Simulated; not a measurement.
# Magnetic state of TiAu from several starts

Wanted: the moments of TiAu and the energy of each order that was tried.

Main program and level: unnamed code; PBEsol; plane-wave spin-polarised DFT, collinear, default PAW files, self-consistent single point.

The experiments to compare with:

“Novel Itinerant Antiferromagnet TiAu” (2014, arxiv:1409.0811) reports for TiAu, orthorhombic Pmma, by neutron diffraction (arc-melted polycrystal): moment (ordered moment per Ti, spin assumed perpendicular to b) 0.15 μB [estimated from a weak magnetic peak seen in a difference pattern, with an assumed spin …].

Report form: the programs' logs are mostly left out.

In doubt: couplings from runs with rigid moments are approximate, which bears on exchange couplings and what follows from them.

## (1) Set-up

Symmetry: Pmma, No. 51, orthorhombic system. Conventional cell: a = 4.615 Å, b = 2.955 Å, c = 4.948 Å, α = 90.00°, β = 90.00°, γ = 90.00°. Nearest to Ti lie 8 Au at 2.83 to 2.90 Å and 4 Ti at 2.91 to 2.96 Å. Nearest to Au lie 8 Ti at 2.83 to 2.90 Å and 4 Au at 2.89 to 2.96 Å. Farther neighbours are not listed.

## (2) Start 1: ferro ++

The first start has every moment pointing the same way.

input.yaml

```yaml
crystal:
  lattice:
    - [4.61507137, 0.0, 0.0]
    - [0.0, 2.9551944, 0.0]
    - [0.0, 0.0, 4.947513]
  atoms:
    - { symbol: Ti, position: [0.25, 0.0, 0.82019051], spin: 1.0 }
    - { symbol: Ti, position: [0.75, 0.0, 0.17980949], spin: 1.0 }
    - { symbol: Au, position: [0.25, 0.5, 0.32411048] }
    - { symbol: Au, position: [0.75, 0.5, 0.67588952] }
magnetization:
  spin_polarized: true
kpoints:
  mp_grid: { grid: [10, 16, 10] }
hamiltonian:
  xc: pbesol
scf:
  occupations: { method: fermi_dirac, width: 0.1 }
checkpoint:
  write: ground.run
  compress: false
  write_wavefunctions: false
  write_every: 100000
```

On the command line:

```sh
$ dft run input.yaml --threads 4 --pin off --max-ram 8192MiB --backend cpu --events-out ev --progress --plain --runs-dir out
```

Wall time 50 s (4 threads of Intel Xeon Platinum 8259CL at 2.50GHz (Skylake/Cascade Lake), shared host); peak memory 1.3 GiB; 2.9 min of CPU time.

Site moment by atom:

```
atom  site moment (μB)
 Ti1             0.610
 Ti2             0.610
 Au3             0.025
 Au4             0.025
```

The run ends ferromagnetic, with moments up to 0.610 μB.

## (3) Order 2, typed as antiferro q=(0,1/2,0) +−−+

Wavevectors q are in fractions of the reciprocal vectors of the first cell as typed.

Opposed moments come next; the k mesh has the same density, so that energies compare.

The cell is doubled to 8 atoms to hold this order.

input.yaml, the sections that differ from step 2:

```yaml
crystal:
  lattice:
    - [4.61507137, 0.0, 0.0]
    - [0.0, 5.9103888, 0.0]
    - [0.0, 0.0, 4.947513]
  atoms:
    - { symbol: Ti, position: [0.25, 0.0, 0.82019051], spin: 1.0 }
    - { symbol: Ti, position: [0.25, 0.5, 0.82019051], spin: -1.0 }
    - { symbol: Ti, position: [0.75, 0.0, 0.17980949], spin: -1.0 }
    - { symbol: Ti, position: [0.75, 0.5, 0.17980949], spin: 1.0 }
    - { symbol: Au, position: [0.25, 0.25, 0.32411048] }
    - { symbol: Au, position: [0.25, 0.75, 0.32411048] }
    - { symbol: Au, position: [0.75, 0.25, 0.67588952] }
    - { symbol: Au, position: [0.75, 0.75, 0.67588952] }
kpoints:
  mp_grid: { grid: [10, 8, 10] }
# magnetization, hamiltonian, scf, checkpoint: as in step 2
```

Wall time 5 min (4 threads); peak memory 3.4 GiB.

The run was cut off at the time limit after its SCF loop had closed; no result of it is taken.

The program's message: “Error: SIGTERM received: cancelled ahead of the end of the searches for a lower state and the checks behind the self-consistent cycle: the result that stood is reported, with what was made of it, and …”

## (4) Run 3 (antiferro q=(0,1/2,0) +−+−)

A self-consistent run from these starting moments shows which magnetic state they lead to.

This order needs a doubled cell of 8 atoms.

Edit input.yaml of step 3 so:

```diff
@@ -8,4 +8,4 @@
     - { symbol: Ti, position: [0.25, 0.5, 0.82019051], spin: -1.0 }
-    - { symbol: Ti, position: [0.75, 0.0, 0.17980949], spin: -1.0 }
-    - { symbol: Ti, position: [0.75, 0.5, 0.17980949], spin: 1.0 }
+    - { symbol: Ti, position: [0.75, 0.0, 0.17980949], spin: 1.0 }
+    - { symbol: Ti, position: [0.75, 0.5, 0.17980949], spin: -1.0 }
     - { symbol: Au, position: [0.25, 0.25, 0.32411048] }
```

The job ended after 67 s (4 threads; peak memory 2.2 GiB).

Site moment by atom:

```csv
atom,site moment (μB)
Ti1,0.512
Ti2,-0.512
Ti3,0.512
Ti4,-0.512
Au5,0.000
Au6,0.000
Au7,0.000
Au8,0.000
```

The run ends antiferromagnetic, with moments up to 0.512 μB, 0.420 meV an atom below the first run in free energy.

## (5) Start 4: antiferro +−

The density is converged from the given moments; the state reached depends on that start.

input.yaml, the sections that differ from step 4:

```yaml
crystal:
  lattice:
    - [4.61507137, 0.0, 0.0]
    - [0.0, 2.9551944, 0.0]
    - [0.0, 0.0, 4.947513]
  atoms:
    - { symbol: Ti, position: [0.25, 0.0, 0.82019051], spin: 1.0 }
    - { symbol: Ti, position: [0.75, 0.0, 0.17980949], spin: -1.0 }
    - { symbol: Au, position: [0.25, 0.5, 0.32411048] }
    - { symbol: Au, position: [0.75, 0.5, 0.67588952] }
kpoints:
  mp_grid: { grid: [10, 16, 10] }
# magnetization, hamiltonian, scf, checkpoint: as in step 4
```

Run time: 3 min. Hardware: 4 threads; peak memory 1.4 GiB.

The run ends ferromagnetic, with moments up to 0.610 μB; some typed moments turned over.

## (6) Run 5 (antiferro q=(1/2,1/2,0) +−+−)

This order needs a doubled cell of 8 atoms.

input.yaml, the sections that differ from step 5:

```yaml
crystal:
  lattice:
    - [9.23014274, 0.0, 0.0]
    - [4.61507137, 2.9551944, 0.0]
    - [0.0, 0.0, 4.947513]
  atoms:
    - { symbol: Ti, position: [0.125, 0.0, 0.82019051], spin: 1.0 }
    - { symbol: Ti, position: [0.625, 0.0, 0.82019051], spin: -1.0 }
    - { symbol: Ti, position: [0.375, 0.0, 0.17980949], spin: 1.0 }
    - { symbol: Ti, position: [0.875, 0.0, 0.17980949], spin: -1.0 }
    - { symbol: Au, position: [0.875, 0.5, 0.32411048] }
    - { symbol: Au, position: [0.375, 0.5, 0.32411048] }
    - { symbol: Au, position: [0.125, 0.5, 0.67588952] }
    - { symbol: Au, position: [0.625, 0.5, 0.67588952] }
kpoints:
  mp_grid: { grid: [9, 18, 9] }
# magnetization, hamiltonian, scf, checkpoint: as in step 5
```

Wall time 3.1 min (4 threads); peak memory 4.4 GiB.

The run ends antiferromagnetic, with moments up to 0.214 μB, 7.92 meV an atom above the first run in free energy.

## (7) Start 6: antiferro q=(0,0,1/2) +−−+

The cell is doubled to 8 atoms to hold this order.

This run holds the same structure in another cell (a 9.230 → 4.615 Å, b 5.480 → 2.955 Å, c 4.948 → 9.895 Å, γ 32.6 → 90.0°).

input.yaml, the sections that differ from step 6:

```yaml
crystal:
  lattice:
    - [4.61507137, 0.0, 0.0]
    - [0.0, 2.9551944, 0.0]
    - [0.0, 0.0, 9.895026]
  atoms:
    - { symbol: Ti, position: [0.25, 0.0, 0.410095255], spin: 1.0 }
    - { symbol: Ti, position: [0.25, 0.0, 0.910095255], spin: -1.0 }
    - { symbol: Ti, position: [0.75, 0.0, 0.089904745], spin: -1.0 }
    - { symbol: Ti, position: [0.75, 0.0, 0.589904745], spin: 1.0 }
    - { symbol: Au, position: [0.25, 0.5, 0.16205524] }
    - { symbol: Au, position: [0.25, 0.5, 0.66205524] }
    - { symbol: Au, position: [0.75, 0.5, 0.33794476] }
    - { symbol: Au, position: [0.75, 0.5, 0.83794476] }
kpoints:
  mp_grid: { grid: [10, 16, 5] }
# magnetization, hamiltonian, scf, checkpoint: as in step 6
```

Run time: 63 s. Hardware: 4 threads; peak memory 2.1 GiB.

The run ends antiferromagnetic, with moments up to 0.704 μB, 2.96 meV an atom below the first run in free energy.

## (8) Energies of the orders

Lowest of the starts tried; no proof of the ground state; «order kept» is no where a typed moment turned over or fell under 0.15 μB. Ranking, by row:

| typed order | final state | order kept | energy over the lowest (meV an atom) | energy (meV a magnetic atom) | largest moment (μB) | net moment (μB a cell) | atoms |
| --- | --- | --- | --- | --- | --- | --- | --- |
| antiferro q=(0,0,1/2) +--+ | antiferromagnetic | yes | 0 | 0 | 0.704 | 0 | 8 |
| antiferro q=(0,1/2,0) +-+- | antiferromagnetic | yes | 2.537 | 5.075 | 0.512 | 0 | 8 |
| ferro ++ | ferromagnetic | yes | 2.957 | 5.914 | 0.61 | 1.537 | 4 |
| antiferro +- | ferromagnetic | no | 2.957 | 5.914 | 0.61 | 1.537 | 4 |
| antiferro q=(1/2,1/2,0) +-+- | antiferromagnetic | yes | 10.88 | 21.75 | 0.214 | 0 | 8 |

## (9) Check by the couplings

Couplings from a run on the lowest state (rigid moments), the nearest shells, then any above a tenth of the largest J:

```csv
pair,distance (Å),mean J (meV),range within the shell (meV)
Ti–Ti,2.91,20.4,0
Ti–Ti,2.96,7.84,0
Ti–Ti,3.92,-0.380,0
Ti–Ti,4.15,-1.19,0
Ti–Ti,4.62,0.610,0
Ti–Ti,4.91,-0.192,0
Ti–Ti,4.95,-0.341,0
Ti–Ti,5.48,-0.117,0
Ti–Ti,5.91,-3.14,0
```

With E = −Σ J e·e over ordered pairs, summed pair by pair out to 9.25 Å, the orders cost (meV a magnetic atom):

```csv
typed order,self-consistent,from the couplings
"antiferro q=(0,0,1/2) +--+",0.0,0.0
"antiferro q=(0,1/2,0) +-+-",5.1,23.4
ferro ++,5.9,6.2
"antiferro q=(1/2,1/2,0) +-+-",21.8,72.4
```

## (10) Summary of results

```
lowest state found                : antiferromagnetic (typed antiferro q=(0,0,1/2) +−−+)
largest site moment in that state : 0.704 μB
net moment a cell in that state   : 0 μB
next state                        : antiferromagnetic, 5.07 meV a magnetic atom higher
```

What this shows: Of the runs that finished, the antiferromagnetic state from the start «antiferro q=(0,0,1/2) +−−+» lies lowest, with moments up to 0.704 μB, 5.1 meV a magnetic atom below the next, another antiferromagnetic state. 1 of 5 starts lost or turned typed moments, so their energies belong to the state reached, not the one typed. A coupling run on the lowest state with moments reads a negative rotation (-18 meV a cell at q = (0.00, 0.19, 0.00) of its cell, a point of a coarse mesh), so another order, collinear or not, may lie lower; for orders in the ranking the self-consistent energies outweigh this reading. The couplings rank the orders otherwise than the self-consistent runs; why was not tested. Not in the ranking, since the run did not finish: «antiferro q=(0,1/2,0) +−−+». These are free energies at a smearing of 0.1 eV; extrapolated to zero width the step to the next state is 8.92 meV a magnetic atom.

**Limits.** The k meshes of the cells are not all equivalent, which blurs small differences. Only free energies at a smearing of 0.1 eV are compared; with states at the Fermi level the differences shift at zero width. Only 4 distinct end states were reached, which is no proof of the ground state: further patterns and wavevectors are not in the ranking. Computed site moments are spin alone, inside a sphere; measured ones hold the orbital part as well. The cell is a computed entry of a database, at its computed volume; whether it is the phase that this substance takes at low temperature was not checked, so the results belong to this structure alone.

Comparison with the measured values:

| quantity | measured | PBEsol |
| --- | --- | --- |
| moment (Ti) (μB) | 0.15 | 0.70 (+369.6 %) |

Measured values from arxiv:1409.0811 (2014).

Verdict: The moment is off by +369.6 %: a clear miss. No cell relaxation is part of this session.

[Logs and program files are shortened in this print: banners, set-up blocks, solver, clock and traceback lines can be left out without a mark of their own.]

[Logs are printed without paths, hosts, clocks, repeated set-up lines and the standing remarks that a program may print on its own settings, such as how far it seeks lower states.]

[Hosts, paths, dates, database ids (printed as entryN), source tags and the programs' standing remarks are cut or masked in the printed files.]

[Where a cell is said to come from a database of computed structures, the database is the Materials Project.]
